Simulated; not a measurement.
# As_Al in Al2O3 (R-3c), charge +2

One charge state (+2) of a substitutional impurity in Al2O3 (R-3c), run in a cell of 80 host atoms with 1 Al taken out and 1 As put in.

Main program and level: unnamed code; plane-wave PAW DFT, PBEsol; relaxation and single points of a defect supercell at fixed charge in a uniform background.

**1. Starting point**

The cell holds 80 atoms: 31 Al, 1 As and 48 O. Cell: a = 10.278 Å, b = 10.278 Å, c = 10.278 Å, α = 55.3°, β = 55.3°, γ = 55.3°. It derives from Al2O3 (space group R-3c). Nearest the centre at fractional (0.426, 0.426, 0.426): As2 at 0.00 Å, O49 at 1.86 Å, O20 at 1.86 Å, O26 at 1.86 Å, O47 at 1.97 Å, O25 at 1.97 Å, O18 at 1.97 Å, Al1 at 2.66 Å. The cell carries charge +2.

Known beforehand: the electronic dielectric constant, (3.29, 3.29, 3.26), and the static one, (9.66, 9.66, 11.75), from a response run on this crystal (DFPT, PBEsol) at that run's own cell.

The cell's shortest repeat is 9.5 Å.

**2. Geometry, PBEsol**

Each atom starts 0.05 Å or so off its site in a random direction: a symmetric start keeps its symmetry, and would miss off-centre moves and Jahn–Teller distortions. Forces are taken at one point at (¼, ¼, ¼). The cell holds 2 electrons fewer than the neutral one, with a uniform background that keeps it neutral on the whole.

File qp2.relax/input.yaml:

```yaml
crystal:
  lattice:
    - [4.77330533, 2.75586912, 8.67524507]
    - [-4.77330533, 2.75586912, 8.67524507]
    - [0.0, -5.51173823, 8.67524507]
  atoms:
    - { symbol: Al, position: [0.3239766, 0.3239766, 0.3239766] }
    - { symbol: As, position: [0.4260234, 0.4260234, 0.4260234] }
    - { symbol: Al, position: [0.0739766, 0.0739766, 0.0739766] }
    - { symbol: Al, position: [0.1760234, 0.1760234, 0.1760234] }
    - { symbol: O, position: [0.22208415, 0.02791585, 0.375] }
    - { symbol: O, position: [0.47208415, 0.125, 0.27791585] }
    - { symbol: O, position: [0.02791585, 0.375, 0.22208415] }
    - { symbol: O, position: [0.375, 0.22208415, 0.02791585] }
    - { symbol: O, position: [0.125, 0.27791585, 0.47208415] }
    - { symbol: O, position: [0.27791585, 0.47208415, 0.125] }
    - { symbol: Al, position: [0.3239766, 0.3239766, 0.8239766] }
    - { symbol: Al, position: [0.4260234, 0.4260234, 0.9260234] }
    - { symbol: Al, position: [0.0739766, 0.0739766, 0.5739766] }
    - { symbol: Al, position: [0.1760234, 0.1760234, 0.6760234] }
    - { symbol: O, position: [0.22208415, 0.02791585, 0.875] }
    - { symbol: O, position: [0.47208415, 0.125, 0.77791585] }
    - { symbol: O, position: [0.02791585, 0.375, 0.72208415] }
    - { symbol: O, position: [0.375, 0.22208415, 0.52791585] }
    - { symbol: O, position: [0.125, 0.27791585, 0.97208415] }
    - { symbol: O, position: [0.27791585, 0.47208415, 0.625] }
    - { symbol: Al, position: [0.3239766, 0.8239766, 0.3239766] }
    - { symbol: Al, position: [0.4260234, 0.9260234, 0.4260234] }
    - { symbol: Al, position: [0.0739766, 0.5739766, 0.0739766] }
    - { symbol: Al, position: [0.1760234, 0.6760234, 0.1760234] }
    - { symbol: O, position: [0.22208415, 0.52791585, 0.375] }
    - { symbol: O, position: [0.47208415, 0.625, 0.27791585] }
    - { symbol: O, position: [0.02791585, 0.875, 0.22208415] }
    - { symbol: O, position: [0.375, 0.72208415, 0.02791585] }
    - { symbol: O, position: [0.125, 0.77791585, 0.47208415] }
    - { symbol: O, position: [0.27791585, 0.97208415, 0.125] }
    - { symbol: Al, position: [0.3239766, 0.8239766, 0.8239766] }
    - { symbol: Al, position: [0.4260234, 0.9260234, 0.9260234] }
    - { symbol: Al, position: [0.0739766, 0.5739766, 0.5739766] }
    - { symbol: Al, position: [0.1760234, 0.6760234, 0.6760234] }
    - { symbol: O, position: [0.22208415, 0.52791585, 0.875] }
    - { symbol: O, position: [0.47208415, 0.625, 0.77791585] }
    - { symbol: O, position: [0.02791585, 0.875, 0.72208415] }
    - { symbol: O, position: [0.375, 0.72208415, 0.52791585] }
    - { symbol: O, position: [0.125, 0.77791585, 0.97208415] }
    - { symbol: O, position: [0.27791585, 0.97208415, 0.625] }
    - { symbol: Al, position: [0.8239766, 0.3239766, 0.3239766] }
    - { symbol: Al, position: [0.9260234, 0.4260234, 0.4260234] }
    - { symbol: Al, position: [0.5739766, 0.0739766, 0.0739766] }
    - { symbol: Al, position: [0.6760234, 0.1760234, 0.1760234] }
    - { symbol: O, position: [0.72208415, 0.02791585, 0.375] }
    - { symbol: O, position: [0.97208415, 0.125, 0.27791585] }
    - { symbol: O, position: [0.52791585, 0.375, 0.22208415] }
    - { symbol: O, position: [0.875, 0.22208415, 0.02791585] }
    - { symbol: O, position: [0.625, 0.27791585, 0.47208415] }
    - { symbol: O, position: [0.77791585, 0.47208415, 0.125] }
    - { symbol: Al, position: [0.8239766, 0.3239766, 0.8239766] }
    - { symbol: Al, position: [0.9260234, 0.4260234, 0.9260234] }
    - { symbol: Al, position: [0.5739766, 0.0739766, 0.5739766] }
    - { symbol: Al, position: [0.6760234, 0.1760234, 0.6760234] }
    - { symbol: O, position: [0.72208415, 0.02791585, 0.875] }
    - { symbol: O, position: [0.97208415, 0.125, 0.77791585] }
    - { symbol: O, position: [0.52791585, 0.375, 0.72208415] }
    - { symbol: O, position: [0.875, 0.22208415, 0.52791585] }
    - { symbol: O, position: [0.625, 0.27791585, 0.97208415] }
    - { symbol: O, position: [0.77791585, 0.47208415, 0.625] }
    - { symbol: Al, position: [0.8239766, 0.8239766, 0.3239766] }
    - { symbol: Al, position: [0.9260234, 0.9260234, 0.4260234] }
    - { symbol: Al, position: [0.5739766, 0.5739766, 0.0739766] }
    - { symbol: Al, position: [0.6760234, 0.6760234, 0.1760234] }
    - { symbol: O, position: [0.72208415, 0.52791585, 0.375] }
    - { symbol: O, position: [0.97208415, 0.625, 0.27791585] }
    - { symbol: O, position: [0.52791585, 0.875, 0.22208415] }
    - { symbol: O, position: [0.875, 0.72208415, 0.02791585] }
    - { symbol: O, position: [0.625, 0.77791585, 0.47208415] }
    - { symbol: O, position: [0.77791585, 0.97208415, 0.125] }
    - { symbol: Al, position: [0.8239766, 0.8239766, 0.8239766] }
    - { symbol: Al, position: [0.9260234, 0.9260234, 0.9260234] }
    - { symbol: Al, position: [0.5739766, 0.5739766, 0.5739766] }
    - { symbol: Al, position: [0.6760234, 0.6760234, 0.6760234] }
    - { symbol: O, position: [0.72208415, 0.52791585, 0.875] }
    - { symbol: O, position: [0.97208415, 0.625, 0.77791585] }
    - { symbol: O, position: [0.52791585, 0.875, 0.72208415] }
    - { symbol: O, position: [0.875, 0.72208415, 0.52791585] }
    - { symbol: O, position: [0.625, 0.77791585, 0.97208415] }
    - { symbol: O, position: [0.77791585, 0.97208415, 0.625] }
  host:
    repeats: [2, 2, 2]
    atoms:
      - { symbol: Al, position: [0.6479532, 0.6479532, 0.6479532] }
      - { symbol: Al, position: [0.8520468, 0.8520468, 0.8520468] }
      # ... 8 more atoms of the perfect host
total_charge: 2
basis:
  ecutwfc: 420
  xc_grid: 2
hamiltonian:
  xc: pbesol
  pseudopotentials: { kind: paw, paw: { folder: soft_1 }, xc_functional: pbe }
kpoints:
  mp_grid: { grid: [1, 1, 1], shift: [0.25, 0.25, 0.25] }
scf:
  occupations: { method: fixed }
  max_iter: 100
output:
  forces: true
  charged_corrections:
    epsilon: [3.29, 3.29, 3.26]
    static_epsilon: [9.66, 9.66, 11.75]
    defect_position: [0.426023, 0.426023, 0.426023]
relax:
  f_tol: 0.02
  max_steps: 80
  random_displacement: { amplitude: 0.05, seed: 3129 }
checkpoint:
  write: "../qp2.relax.run"
  compress: false
  write_wavefunctions: true
  write_every: 100000
```

Command:

```bash
$ dft run input.yaml --threads 4 --pin off --max-ram 7536MiB --backend cpu --events-out ev --progress --plain --runs-dir out
```

Numbers of over 12 decimals in the logs are rounded to 6 here.

Log:

```text
[... repeated set-up lines and file paths are left out, and long positions are rounded to six places ...]
Engine: dft, aarch64-unknown-linux-gnu
Pseudopotentials: kind: paw
Pseudopotential: Al, paw, valence charge 3, recommended cutoff 420 eV (normal), soft_1/Al.paw
Pseudopotential: As, paw, valence charge 15, recommended cutoff 420 eV (normal), soft_1/As.paw
Pseudopotential: O, paw, valence charge 6, recommended cutoff 420 eV (normal), soft_1/O.paw
Functional definition: PBEsol
  exchange = pbesol_x
  correlation = pbesol_c
Crystal: 80 atoms, lattice volume = 684.717 Å³
Basis set: ecut = 420 eV, 13355 PW (Γ), exchange–correlation on 144×144×144 points (8 copies of the dense FFT grid, shifted against one another)
Bands: 277, of which v1, the nominal top of the filled ones, is band 197 counted from 1 (196 counted from 0)
Symmetry: 1 space group operations
k-points: 1
Non-local potential: Al, projectors of the file, l = 0: 2, l = 1: 2, l = 2: 1
Non-local potential: As, projectors of the file, l = 0: 2, l = 1: 2, l = 2: 3, l = 3: 1
Non-local potential: O, projectors of the file, l = 0: 2, l = 1: 2, l = 2: 1
PAW form: soft (Blöchl's): semilocal exchange-correlation on the pseudo side does not see the compensation charge
PAW frozen core: Al, regenerated for the run's functional, and the local potential with it (the file was generated under x = pbe(κ = 0.804, μ = 0.219515), c = pbe(β = 0.066725))
PAW frozen core: As, regenerated for the run's functional, and the local potential with it (the file was generated under x = pbe(κ = 0.804, μ = 0.219515), c = pbe(β = 0.066725))
PAW frozen core: O, regenerated for the run's functional, and the local potential with it (the file was generated under x = pbe(κ = 0.804, μ = 0.219515), c = pbe(β = 0.066725))
PAW one-centre angular grid: Al, 110 points (default); XC on 64 Gauss nodes
PAW one-centre angular grid: As, 590 points (default); XC on 64 Gauss nodes
PAW one-centre angular grid: O, 110 points (default); XC on 64 Gauss nodes
Initial density: superposition of atomic densities (chi_scale 0.1, normalization cell, long waves kept (reshape's long-wave potential 0.30 eV rms))
Initial wavefunctions: pseudopotential atomic-orbital guess
Functional: x = pbesol(κ = 0.804, μ = 0.123457), c = pbesol(β = 0.046)
SCF iter   1: F=—  HF=-48160.508168 eV  |F-HF|=—  |Δ(HF+E_count)|=         —  Δρ=1.27e-1  dr2=1.04e2  ethr=3.10e-3  ⟨swp⟩=5.0  Hψ=894  notcnv=0  defer=78
preconditioner: auto → Resta (q_TF=auto, 2.488 Å⁻¹)  ε∞=3.3  [insulator: Δε(μ)=2.986 eV  Ē_g=18.241 eV  n_scr=174 (ndim 8)  ℏωp=27.8 eV  f_vac=0.000  ε∞_Penn≈3.3]
SCF iter   2: F=—  HF=-48131.899231 eV  |F-HF|=—  |Δ(HF+E_count)|=    2.86e1  Δρ=4.42e-2  dr2=6.78e0  ethr=3.10e-3  ⟨swp⟩=2.0  Hψ=481  notcnv=0  defer=76
SCF iter   3: F=—  HF=-48130.285243 eV  |F-HF|=—  |Δ(HF+E_count)|=    1.61e0  Δρ=2.18e-2  dr2=1.89e0  ethr=1.72e-3  ⟨swp⟩=2.0  Hψ=288  notcnv=0  defer=77
SCF iter   4: F=—  HF=-48129.919224 eV  |F-HF|=—  |Δ(HF+E_count)|=   3.66e-1  Δρ=2.43e-3  dr2=2.78e-2  ethr=4.79e-4  ⟨swp⟩=2.0  Hψ=402  notcnv=0  defer=77
SCF iter   5: F=—  HF=-48129.916526 eV  |F-HF|=—  |Δ(HF+E_count)|=   2.70e-3  Δρ=1.12e-3  dr2=5.51e-3  ethr=7.05e-6  ⟨swp⟩=3.0  Hψ=486  notcnv=0  defer=78
SCF iter   6: F=—  HF=-48129.918999 eV  |F-HF|=—  |Δ(HF+E_count)|=   2.47e-3  Δρ=3.97e-4  dr2=8.19e-4  ethr=1.40e-6  ⟨swp⟩=2.0  Hψ=396  notcnv=0  defer=78
SCF iter   7: F=—  HF=-48129.919024 eV  |F-HF|=—  |Δ(HF+E_count)|=   2.45e-5  Δρ=1.01e-4  dr2=7.52e-5  ethr=2.08e-7  ⟨swp⟩=2.0  Hψ=401  notcnv=0  defer=78
SCF iter   8: F=—  HF=-48129.919062 eV  |F-HF|=—  |Δ(HF+E_count)|=   3.79e-5  Δρ=5.68e-5  dr2=1.97e-5  ethr=2.54e-9  ⟨swp⟩=4.0  Hψ=866  notcnv=0
SCF iter   9: F=-48129.919062 eV  HF=-48129.919064 eV  |F-HF|=1.87e-6  |Δ(HF+E_count)|=   2.62e-6  Δρ=2.28e-5  dr2=3.00e-6  ethr=2.54e-9  ⟨swp⟩=4.0  Hψ=811  notcnv=0
SCF 1 converged in 9 iterations: F = -48129.919062 eV  dr2 = 3.00e-6
  greatest PAW one-centre occupation: 1.000 electrons in one spin orbital (limit 2), on the As atom at site 1 (counted from 0), in its partial waves of l = 2
relax step   1: F+E_penalty+E_count = -48129.91906249 eV  Δ(F+E_penalty+E_count) = +0.000e0 eV  max|allowed force component| = 3.070e0 eV/Å  Δτ_max = 0.0000 Å  (9 SCF iters, dr2 threshold 1.00e-5 eV, accepted)
[... the SCF cycles and remarks between the steps are left out from here to the last step ...]
relax step   2: F+E_penalty+E_count = -48132.02364209 eV  Δ(F+E_penalty+E_count) = -2.105e0 eV  max|allowed force component| = 1.640e0 eV/Å  Δτ_max = 0.0735 Å  (6 SCF iters, dr2 threshold 1.00e-4 eV, accepted)
relax step   3: F+E_penalty+E_count = -48132.90163293 eV  Δ(F+E_penalty+E_count) = -8.780e-1 eV  max|allowed force component| = 1.887e0 eV/Å  Δτ_max = 0.1494 Å  (7 SCF iters, dr2 threshold 1.00e-4 eV, accepted)
relax step   4: F+E_penalty+E_count = -48133.22288724 eV  Δ(F+E_penalty+E_count) = -3.213e-1 eV  max|allowed force component| = 5.576e-1 eV/Å  Δτ_max = 0.0642 Å  (6 SCF iters, dr2 threshold 1.00e-4 eV, accepted)
relax step   5: F+E_penalty+E_count = -48133.22514820 eV  Δ(F+E_penalty+E_count) = -2.261e-3 eV  max|allowed force component| = 4.601e-1 eV/Å  Δτ_max = 0.0399 Å  (5 SCF iters, dr2 threshold 2.71e-5 eV, accepted)
relax step   6: F+E_penalty+E_count = -48133.23395308 eV  Δ(F+E_penalty+E_count) = -8.805e-3 eV  max|allowed force component| = 1.438e-2 eV/Å  Δτ_max = 0.0191 Å  (5 SCF iters, dr2 threshold 1.85e-5 eV, accepted)
iter 1 solved again at ethr=4.85e-10 eV; its pass at ethr=3.10e-3 eV (dr2=1.91e-6 eV) is discarded
SCF iter   1: F=—  HF=-48133.233949 eV  |F-HF|=—  |Δ(HF+E_count)|=         —  Δρ=1.80e-5  dr2=1.91e-6  ethr=4.85e-10  ⟨swp⟩=1.0  Hψ=629  notcnv=0  defer=78
SCF iter   2: F=—  HF=-48133.233954 eV  |F-HF|=—  |Δ(HF+E_count)|=   5.12e-6  Δρ=6.86e-6  dr2=2.51e-7  ethr=4.85e-10  ⟨swp⟩=2.0  Hψ=394  notcnv=0  defer=78
SCF iter   3: F=-48133.233954 eV  HF=-48133.233954 eV  |F-HF|=1.12e-8  |Δ(HF+E_count)|=   7.67e-8  Δρ=3.98e-6  dr2=9.25e-8  ethr=2.54e-11  ⟨swp⟩=4.0  Hψ=765  notcnv=0
SCF 7 converged in 3 iterations: F = -48133.233954 eV  dr2 = 9.25e-8
relax step   7: F+E_penalty+E_count = -48133.23395420 eV  Δ(F+E_penalty+E_count) = -1.123e-6 eV  max|allowed force component| = 1.446e-2 eV/Å  Δτ_max = 0.0000 Å  (3 SCF iters, accepted)
NSCF: frozen V_eff on 1 k-points
the band table was solved once a step of the walk had ended and its energy, with any forces and stress, was formed, with the checks that follow a solve (1392 applications of the Hamiltonian). They found nothing against the state; [...]
SCF converged after 3 iterations
Free energy (F): -48133.233954 eV
Harris-Foulkes:  -48133.233954 eV  (|F-HF|=1.12e-8)
Internal energy: -48133.233954 eV  (E = F + TS)
E sigma→0 (E₀):  -48133.233954 eV
Fermi energy:    7.646478 eV
--- Per-component energies (eV) ---
  E_band       = 198.465494
  E_kinetic    = 9130.093638
  E_local      = -18617.516954  (includes V_loc(G=0)·N_el)
  E_nonlocal   = 2425.578105
  E_hartree    = 7514.546372
  E_xc         = -4689.935532
  E_vxc        = -5429.836357  (∫ρ·V_xc dr)
  E_paw        = -23694.207774  (= ΣΔE_a)
  E_vpaw       = -2338.981987  (= ΣTr[D̂ρ^β])
  E_aug_tail   = 0.037931  (compensation charges beyond the density's cutoff)
  E_ewald      = -20205.083299
  E_core_change = 3.253561  (= ΣΔE_core)
  E_smearing   = -0.000000  (= −TS)
  E_closure    = 0.000000  (closes the sum)
  E_deformation_potential = 37.341993  (in the stress; not in F)
  Σ components = -48133.233954   (vs F -48133.233954, Δ=0.00e0)
--- Forces (eV/Å), atoms counted from 1 ---
  atom   1  Al    -0.00030159     0.00013509     0.00216045
  atom   2  As    -0.00083587     0.00037275     0.00663934
  [... 15 atoms left out ...]
  atom  18  O      0.00767645    -0.01237802    -0.00774366
  [... 1 atom left out ...]
  atom  20  O     -0.00218373     0.00021996    -0.00319609
  [... 4 atoms left out ...]
  atom  25  O     -0.01445811    -0.00026866    -0.00661550
  atom  26  O      0.00120566     0.00141955    -0.00308924
  [... 20 atoms left out ...]
  atom  47  O      0.00688038     0.01268246    -0.00694235
  [... 1 atom left out ...]
  atom  49  O      0.00058545    -0.00167822    -0.00321794
  [... 3 atoms left out ...]
  atom  53  Al    -0.00043692    -0.00085419    -0.00061163
  [... 9 atoms left out ...]
  atom  63  Al     0.00102849    -0.00063455    -0.00066841
  [... 17 atoms left out ...]
  max |Σ_I F_I| component: 3.45e-4 eV/Å
--- Charged-cell corrections in eV (Makov–Payne, q = +2.000 e, ε = [9.660, 9.660, 11.750]) ---
  F (periodic)     = -48133.233954  (uncorrected; the corrections below are reported, never added to it)
  E_corr1          = +0.915199  (monopole, q²α_M/2ε̄L, of the cell on which ε is isotropic)
  F Makov-Payne    = -48132.318755  (F + E_corr1; no measured alignment; for a localised charge, not one spread in a band: unchecked)
  no potential alignment in this run, which stands beside a crystal: run the host's input off dft write-host-input, and read the two finished runs by dft place-levels (neither reads a slab, a wire or a sheet, whose cell leaves a vacuum)
--- Band table (eV) ---
  k-point 0: bands = ["-28.7940", "-28.7940", "-28.7468", "-28.7348", [... 269 left out ...] "20.5269", "20.5637", "20.6102", "20.6464"]
--- Relaxed structure (7 steps of the walk, 7 accepted, 0 SCFs on fresh bases) ---
  F+E_penalty+E_count = -48133.23395420 eV   max|allowed force component| = 1.446e-2 eV/Å
  atoms:
    - { symbol: Al, position: [0.318913, 0.319274, 0.319030] }
    - { symbol: As, position: [0.423680, 0.424030, 0.423797] }
    [... 15 atoms left out ...]
    - { symbol: O, position: [0.378521, 0.224600, 0.524209] }
    [... 1 atom left out ...]
    - { symbol: O, position: [0.284561, 0.465998, 0.619218] }
    [... 4 atoms left out ...]
    - { symbol: O, position: [0.224240, 0.524441, 0.378640] }
    - { symbol: O, position: [0.465641, 0.619456, 0.284677] }
    [... 20 atoms left out ...]
    - { symbol: O, position: [0.524088, 0.378877, 0.224359] }
    [... 1 atom left out ...]
    - { symbol: O, position: [0.619103, 0.284917, 0.465758] }
    [... 3 atoms left out ...]
    - { symbol: Al, position: [0.578620, 0.064835, 0.578440] }
    [... 9 atoms left out ...]
    - { symbol: Al, position: [0.578319, 0.578982, 0.064591] }
    [... 17 atoms left out ...]
```

Elapsed: 61 s, on 4 threads of Arm Neoverse V1, shared host; peak memory 1.4 GiB; 3.8 min of CPU time.

The steps of the relaxation:

| step | energy less that of the first step (eV) | largest force component (eV/Å) |
| --- | --- | --- |
| 1 | 0.0000 | 3.0700 |
| 2 | -2.1046 | 1.6396 |
| 3 | -2.9826 | 1.8875 |
| 4 | -3.3038 | 0.5576 |
| 5 | -3.3061 | 0.4601 |
| 6 | -3.3149 | 0.0144 |
| 7 | -3.3149 | 0.0145 |

The atoms that moved most (Å, from the sites as typed, ahead of the random displacement, the mean shift of all atoms taken out):

| atom | dx | dy | dz | length |
| --- | --- | --- | --- | --- |
| Al1 | 0.000 | 0.000 | -0.130 | 0.130 |
| O26 | -0.003 | -0.071 | -0.048 | 0.085 |
| O20 | 0.062 | 0.033 | -0.048 | 0.085 |
| O49 | -0.060 | 0.038 | -0.048 | 0.085 |
| Al33 | -0.066 | -0.040 | -0.003 | 0.077 |
| Al63 | -0.001 | 0.077 | -0.003 | 0.077 |
| Al53 | 0.068 | -0.037 | -0.003 | 0.077 |
| Al54 | 0.016 | -0.037 | 0.046 | 0.061 |

The largest force component ends at 0.0145 eV/Å, within the tolerance of 0.02 eV/Å. The energy fell by 3.31 eV, counted from the randomly displaced start.

Neighbours of As2 at the end:

| atom | distance (Å) |
| --- | --- |
| O49 | 1.812 |
| O20 | 1.812 |
| O26 | 1.812 |
| O18 | 1.901 |
| O47 | 1.901 |
| O25 | 1.901 |
| Al1 | 2.727 |
| Al53 | 2.865 |
| Al63 | 2.866 |
| Al33 | 2.866 |

(Part 1 of 2 ends here.)

[Logs are printed without paths, hosts, clocks, repeated set-up lines and the standing remarks that a program may print on its own settings, such as how far it seeks lower states.]

[Hosts, paths, dates, database ids (printed as entryN), source tags and the programs' standing remarks are cut or masked in the printed files.]

[A defect's name tells the site on which it was built; relaxed atoms can leave that site.]

[For some hosts the program warned that the k-mesh of the response run may be too coarse for force constants and the static dielectric constant; such warnings are not shown here.]
